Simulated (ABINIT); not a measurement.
**Quasiparticle gap of NaFeN (P6_3mc) in ABINIT**

Aim: the G0W0 gap of NaFeN (P6_3mc) on PBE, step by step.

Method: PBE and many-body steps on it, plane waves, in ABINIT 10.8.3.

## (1) The structure

The structure is hexagonal, space group P6_3mc (No. 186). The conventional cell has a = 2.979 Å, b = 2.979 Å, c = 9.678 Å, α = 90.00°, β = 90.00°, γ = 120.00°. Na has 4 N at 2.55 to 2.95 Å and 3 Fe at 2.91 Å and 6 Na at 2.98 Å nearest. Fe has 3 N at 1.78 Å nearest. N has 3 Fe at 1.78 Å and 4 Na at 2.55 to 2.95 Å nearest. Farther neighbours and most contacts between anions are not listed.

The cell and positions are those that the Materials Project relaxed with its own functionals (PBE, PBE+U or r2SCAN), kept fixed.

## (2) Ground state

This step: ABINIT 10.8.3; DFT, PBE, plane waves, norm-conserving pseudopotentials.

The ground-state density comes first.

The input, run.abi:

```
acell 3*1.0 Angstrom
rprim 
  2.979198686698 0.000000000025 0.000000000000
  -1.489599343371 2.580061745589 0.000000000000
  0.000000000000 0.000000000000 9.677590760000
ntypat 3
znucl 11 26 7
natom 6
typat 1 1 2 2 3 3
xred 
  0.666666666667 0.333333333333 0.760690160000
  0.333333333333 0.666666666667 0.260690160000
  -0.000000000000 -0.000000000000 0.518166370000
  -0.000000000000 -0.000000000000 0.018166370000
  0.333333333333 0.666666666667 0.565783470000
  0.666666666667 0.333333333333 0.065783470000
pp_dirpath "pseudos"
pseudos "Na.upf, Fe.upf, N.upf"
ecut 41
ngkpt 6 6 2
nshiftk 1
shiftk 0 0 0
kptopt 1
chksymbreak 0
nband 37
occopt 1
tolvrs 1e-10
nstep 60
prtwf 0
optforces 0
optstress 0
indata_prefix "in"
outdata_prefix "out"
tmpdata_prefix "tmp"
```

Launch:

```sh
$ OMP_NUM_THREADS=1 mpirun -n 4 abinit run.abi > log
```

Numbers of over 12 decimals in the logs are rounded to 6 here.

What it wrote:

```text
.Version 10.8.3 of ABINIT. v10.8.2 released Aug 2026.

 Symmetries : space group P6_3 m c (#186); Bravais hP (primitive hexag.)
================================================================================
 Values of the parameters that define the memory need of the present run
     intxc =       0    ionmov =       0      iscf =       7    lmnmax =       6
     lnmax =       6     mgfft =     108  mpssoang =       3    mqgrid =    5272
     natom =       6  nloc_mem =       1    nspden =       1   nspinor =       1
    nsppol =       1      nsym =      12    n1xccc =    2501    ntypat =       3
    occopt =       1   xclevel =       2
-    mband =          37        mffmem =           1         mkmem =           4
       mpw =        6312          nfft =      139968          nkpt =          14
================================================================================
  Rough estimation (10% accuracy) of disk space for files :
================================================================================

--------------------------------------------------------------------------------
------------- Echo of variables that govern the present computation ------------
--------------------------------------------------------------------------------
 -outvars: echo values of preprocessed input variables --------
            acell      1.8897261259E+00  1.8897261259E+00  1.8897261259E+00 Bohr

      chksymbreak           0
             ecut      4.10000000E+01 Hartree
-          fftalg         312

              ixc     -101130
              kpt      0.00000000E+00  0.00000000E+00  0.00000000E+00
                       1.66666667E-01  0.00000000E+00  0.00000000E+00
                       3.33333333E-01  0.00000000E+00  0.00000000E+00
                       5.00000000E-01  0.00000000E+00  0.00000000E+00
                       1.66666667E-01  1.66666667E-01  0.00000000E+00
                       3.33333333E-01  1.66666667E-01  0.00000000E+00
                       3.33333333E-01  3.33333333E-01  0.00000000E+00
                       0.00000000E+00  0.00000000E+00  5.00000000E-01
                       1.66666667E-01  0.00000000E+00  5.00000000E-01
                       3.33333333E-01  0.00000000E+00  5.00000000E-01
                       5.00000000E-01  0.00000000E+00  5.00000000E-01
[...]
kptrlatt        6    0    0      0    6    0      0    0    2
          kptrlen      3.37792176E+01
P           mkmem           4
            natom           6
            nband          37
            ngfft          36      36     108
             nkpt          14
            nstep          60
             nsym          12
           ntypat           3
              occ      2.000000  2.000000  2.000000  2.000000  2.000000  2.000000
                       2.000000  2.000000  2.000000  2.000000  2.000000  2.000000
                       2.000000  2.000000  2.000000  2.000000  2.000000  2.000000
                       2.000000  2.000000  2.000000  2.000000  2.000000  2.000000
                       2.000000  2.000000  2.000000  2.000000  2.000000  2.000000
                       0.000000  0.000000  0.000000  0.000000  0.000000  0.000000
                       0.000000
        optforces           0
        optstress           0
            prtwf           0
            rprim      2.9791986867E+00  2.5000000000E-11  0.0000000000E+00
[...]
spgroup         186

           tolvrs      1.00000000E-10

             xred      6.6666666667E-01  3.3333333333E-01  7.6069016000E-01
[...]
znucl       11.00000   26.00000    7.00000

================================================================================

 chkinp: Checking input parameters for consistency.

================================================================================
== DATASET  1 ==================================================================
-   mpi_nproc: 4, omp_nthreads: 1 (-1 if OMP is not activated)

--- !DatasetInfo
iteration_state: {dtset: 1, }
dimensions: {natom: 6, nkpt: 14, mband: 37, nsppol: 1, nspinor: 1, nspden: 1, mpw: 6312, }
cutoff_energies: {ecut:  41.0, pawecutdg:  -1.0, }
electrons: {nelect:   6.00000000E+01, charge:   0.00000000E+00, occopt:   1.00000000E+00, tsmear:   1.00000000E-02, }

 Real(R)+Recip(G) space primitive vectors, cartesian coordinates (Bohr,Bohr^-1):
 R(1)=  5.6298696  0.0000000  0.0000000  G(1)=  0.1776240  0.1025513  0.0000000
 R(2)= -2.8149348  4.8756101  0.0000000  G(2)=  0.0000000  0.2051025  0.0000000
 R(3)=  0.0000000  0.0000000 18.2879961  G(3)=  0.0000000  0.0000000  0.0546807
 Unit cell volume ucvol=  5.0198810E+02 bohr^3
 Angles (23,13,12)=  9.00000000E+01  9.00000000E+01  1.20000000E+02 degrees

 getcut: wavevector=  0.0000  0.0000  0.0000  ngfft=  36  36 108
         ecut(hartree)=     41.000   => boxcut(ratio)=   2.04880

--- Pseudopotential description ------------------------------------------------
- Na Generated using ONCVPSP code by D. R. Hamann
- 11.00000   9.00000  171031                  znucl, zion, pspdat
12 -101130 1 -1 1992                          pspcod,pspxc,lmax,lloc,mmax
     nproj     2     2     0
  pspatm : epsatm=    9.36084378
         --- l  ekb(1:nproj) -->
[...]
pspatm: atomic psp has been read  and splines computed

[...]
12 -101130 2 -1 1426                          pspcod,pspxc,lmax,lloc,mmax
     nproj     2     2     2
  pspatm : epsatm=   15.00261711
         --- l  ekb(1:nproj) -->
[...]
pspatm: atomic psp has been read  and splines computed

- N Generated using ONCVPSP code by D. R. Hamann
-  7.00000   5.00000  171031                  znucl, zion, pspdat
12 -101130 1 -1 1058                          pspcod,pspxc,lmax,lloc,mmax
     nproj     2     2     0
  pspatm : epsatm=    5.20977870
         --- l  ekb(1:nproj) -->
[...]
pspatm: atomic psp has been read  and splines computed

   3.54878875E+03                                ecore*ucvol(ha*bohr**3)
--------------------------------------------------------------------------------

_setup2: Arith. and geom. avg. npw (full set) are    6296.125    6296.100

================================================================================

--- !BeginCycle
iteration_state: {dtset: 1, }
solver: {iscf: 7, nstep: 60, nline: 4, wfoptalg: 0, }
tolerances: {tolvrs: 1.00E-10, }

     iter   Etot(hartree)      deltaE(h)  residm     vres2
 ETOT  1  -361.42239611180    -3.614E+02 2.315E-01 3.873E+03
 ETOT  2  -354.54116925234     6.881E+00 9.208E-02 3.879E+04
 ETOT  3  -362.75008333653    -8.209E+00 2.061E-02 5.593E+02
 ETOT  4  -362.79521661257    -4.513E-02 6.819E-03 4.821E+02
 ETOT  5  -362.76683373193     2.838E-02 3.255E-03 5.648E+02
 ETOT  6  -362.85911676341    -9.228E-02 9.735E-03 2.875E+01
 ETOT  7  -362.86233977891    -3.223E-03 2.691E-03 1.267E+01
 ETOT  8  -362.86440413410    -2.064E-03 4.407E-03 4.845E-01
 ETOT  9  -362.86448076716    -7.663E-05 8.442E-04 4.332E-02
 ETOT 10  -362.86448818373    -7.417E-06 1.036E-03 2.087E-04
 ETOT 11  -362.86448820285    -1.912E-08 1.955E-04 5.612E-05
 ETOT 12  -362.86448821293    -1.008E-08 2.422E-04 2.470E-07
 ETOT 13  -362.86448821296    -2.950E-11 4.507E-05 1.731E-08
 ETOT 14  -362.86448821296    -2.217E-12 5.565E-05 6.443E-10
 ETOT 15  -362.86448821297    -1.285E-11 1.043E-05 5.135E-11

 At SCF step   15       vres2   =  5.14E-11 < tolvrs=  1.00E-10 =>converged.

--- !ResultsGS
iteration_state: {dtset: 1, }
comment   : Summary of ground state results
lattice_vectors:
- [  5.6298696,   0.0000000,   0.0000000, ]
- [ -2.8149348,   4.8756101,   0.0000000, ]
- [  0.0000000,   0.0000000,  18.2879961, ]
lattice_lengths: [   5.62987,    5.62987,   18.28800, ]
lattice_angles: [ 90.000,  90.000, 120.000, ] # degrees, (23, 13, 12)
lattice_volume:   5.0198810E+02
convergence: {deltae: -1.285E-11, res2:  5.135E-11, residm:  1.043E-05, diffor:  0.000E+00, }
etotal    :  -3.62864488E+02
entropy   :   0.00000000E+00
fermie    :   2.49022503E-01
cartesian_stress_tensor: null
pressure_GPa: null
xred      :
- [  6.6667E-01,   3.3333E-01,   7.6069E-01, Na]
- [  3.3333E-01,   6.6667E-01,   2.6069E-01, Na]
- [  1.8504E-17,   1.8504E-17,   5.1817E-01, Fe]
- [  1.8504E-17,   1.8504E-17,   1.8166E-02, Fe]
- [  3.3333E-01,   6.6667E-01,   5.6578E-01,  N]
- [  6.6667E-01,   3.3333E-01,   6.5783E-02,  N]
cartesian_forces: null
force_length_stats: {min: null, max: null, mean: null, }

 Integrated electronic density in atomic spheres:
 ------------------------------------------------
 Atom  Sphere_radius  Integrated_density
[...]
================================================================================

 ----iterations are completed or convergence reached----

 Mean square residual over all n,k,spin=   38.486E-09; max=  10.428E-06
 reduced coordinates (array xred) for    6 atoms
[...]
0.333333333333      0.666666666667      0.260690160000
       0.000000000000      0.000000000000      0.518166370000
       0.000000000000      0.000000000000      0.018166370000
       0.333333333333      0.666666666667      0.565783470000
       0.666666666667      0.333333333333      0.065783470000
 rms dE/dt=  0.0000E+00; max dE/dt=  0.0000E+00; dE/dt below (all hartree)
    1       0.000000000000      0.000000000000      0.000000000000
    2       0.000000000000      0.000000000000      0.000000000000
    3       0.000000000000      0.000000000000      0.000000000000
    4       0.000000000000      0.000000000000      0.000000000000
    5       0.000000000000      0.000000000000      0.000000000000
    6       0.000000000000      0.000000000000      0.000000000000

 cartesian coordinates (angstrom) at end:
    1      1.489599     0.860021     7.361648
    2     -1.467e-11     1.720041     2.522853
    3      0.000000     0.000000     5.014602
    4      0.000000     0.000000     0.175807
    5     -1.467e-11     1.720041     5.475421
    6      1.489599     0.860021     0.636626
 length scales=  1.889726125908  1.889726125908  1.889726125908 bohr
              =  1.000000000000  1.000000000000  1.000000000000 angstroms
 prteigrs : about to open file out_EIG
 Fermi (or HOMO) energy (hartree) =   0.24902   Average Vxc (hartree)=  -0.39571
 Eigenvalues (hartree) for nkpt=  14  k points:
 kpt#   1, nband= 37, wtk=  0.01389, kpt=  0.0000  0.0000  0.0000 (reduced coord)
  -2.94697   -2.94697   -1.70754   -1.70754   -1.70754   -1.70754   -1.68648   -1.68640
  -1.67258   -1.67250   -0.64077   -0.64040   -0.63894   -0.63894   -0.63894   -0.63894
  -0.34203   -0.33971    0.02932    0.04119    0.04119    0.04120    0.04120    0.05201
   0.15242    0.18430    0.22610    0.22610    0.22627    0.22627    0.31625    0.34250
   0.39944    0.39944    0.40010    0.40010    0.40873
 prteigrs : prtvol=0 or 1, do not print more k-points.

--- !EnergyTerms
iteration_state     : {dtset: 1, }
comment             : Components of total free energy in Hartree
kinetic             :  1.84605318149522E+02
hartree             :  1.28298456533830E+02
xc                  : -5.53931163142705E+01
Ewald energy        : -2.01955532748929E+02
psp_core            :  7.06946787530117E+00
local_psp           : -3.80382684163177E+02
non_local_psp       : -4.51063975452479E+01
total_energy        : -3.62864488212971E+02
total_energy_eV     : -9.87404574371337E+03
band_energy         : -4.45721370501733E+01

== END DATASET(S) ==============================================================
================================================================================

 -outvars: echo values of variables after computation  --------
           etotal     -3.6286448821E+02
            nband          37
             nkpt          14
          spgroup         186
 [... the other variables as echoed above ...]

 Calculation completed.
```

Run time: 38 s. Hardware: 4 MPI ranks of Arm Neoverse V2, shared host; peak memory 0.41 GiB; 2.5 min of CPU time.

Numbers from this step:

```
total energy               : -9874.0457 eV
gap                        : 0.3105 eV
k of the valence top       : 0.1667, 0.1667, 0
k of the conduction bottom : 0.3333, 0.3333, 0.5
least direct gap           : 0.6490 eV
```

The gap is indirect, with the least direct gap 0.34 eV higher.

[end of part 1 of 3]

[Paths, hosts, dates, memory and timing lines, banners, echoed tables and standing remarks are left out of the program output.]

[Logs are printed without paths, hosts, clocks, repeated set-up lines and the standing remarks that a program may print on its own settings, such as how far it seeks lower states.]

[Runs of the session that timed out or met a known fault of the program may be left out.]

[Hosts, paths, dates, database ids (printed as entryN), source tags and the programs' standing remarks are cut or masked in the printed files.]

[G0W0 gaps are taken among the corrected bands and points alone; a level outside them can change the order at an edge.]

[Where the unnamed code stands beside ABINIT at settings called matched, ABINIT's density can come from a denser mesh and the files from another edition; pairs whose starting gaps differed by over 0.03 eV were left out, so agreement reads better than it is.]
